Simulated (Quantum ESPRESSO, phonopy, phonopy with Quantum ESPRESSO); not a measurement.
Records of electronic-structure calculations.

```xyz
2
Lattice="0.000 3.409 3.409 3.409 0.000 3.409 3.409 3.409 0.000" Properties=species:S:1:pos:R:3 pbc="T T T" subject="Grüneisen parameters and expansion of KI (Fm-3m)" method="DFT LDA, scalar-relativistic, plane waves, PseudoDojo norm-conserving pseudopotentials" program="Quantum ESPRESSO 7.5, phonopy with Quantum ESPRESSO 4.10.0 / 7.5 and phonopy 4.10.0" settings_of_one_run="cutoff 72 Ry, 4×4×4 k-mesh, fixed occupations, 2×2×2 supercell, supercell k mesh 2×2×2, displacement 0.02 Å" notes="The supercell is 8.1 Å across at its narrowest and was not tested against a larger one: only its own wavevectors are exact, and acoustic branches between them, with the entropy at low temperature, can be off." volume_expansion_coefficient_at_300_k="120.9 1e-6/K" isothermal_bulk_modulus_at_300_k="13.15 GPa" c_p_at_300_k="26.05 J/mol-atom/K" grueneisen_parameter_at_300_k="1.595" mean_mode_grueneisen_parameter_at_300_k="1.50"
K     0.000    0.000    0.000
I     3.409    3.409    3.409
```

Wall times in the study that this comes from, which may hold more runs than are used here (LDA, KI, cutoff 72 Ry), on shared hosts:

| program | run | atoms | k-mesh | supercell | hardware | runs | wall time |
| --- | --- | --- | --- | --- | --- | --- | --- |
| Quantum ESPRESSO's pw.x | SCF | 2 | 4×4×4 | – | 8 MPI ranks of Arm Neoverse V1 | 1 | 2.7 s |
| Quantum ESPRESSO's pw.x | cell relaxation | 2 | 6×6×6 | – | 8 MPI ranks of Arm Neoverse V1 | 1 | 31 s |
| Quantum ESPRESSO's pw.x | SCF | 2 | 6×6×6 | – | 8 MPI ranks of Arm Neoverse V1 | 6 | 4 to 5.4 s each |
| Quantum ESPRESSO's ph.x | phonons by linear response | 2 | 6×6×6 | – | 8 MPI ranks of Arm Neoverse V1 | 6 | 62 to 89 s each |
| Quantum ESPRESSO's pw.x | SCF | 16 in the unit cell | 2×2×2 | 2×2×2 | 4 MPI ranks of Arm Neoverse V1 | 7 | 4.2 to 5.6 min each |

Each time is that of one step. Some steps read the files of earlier runs, which need not all be listed here.

[Logs are printed without paths, hosts, clocks, repeated set-up lines and the standing remarks that a program may print on its own settings, such as how far it seeks lower states.]

[Hosts, paths, dates, database ids (printed as entryN), source tags and the programs' standing remarks are cut or masked in the printed files.]

[A step with changed settings may run another functional than the one named; its input shows which.]
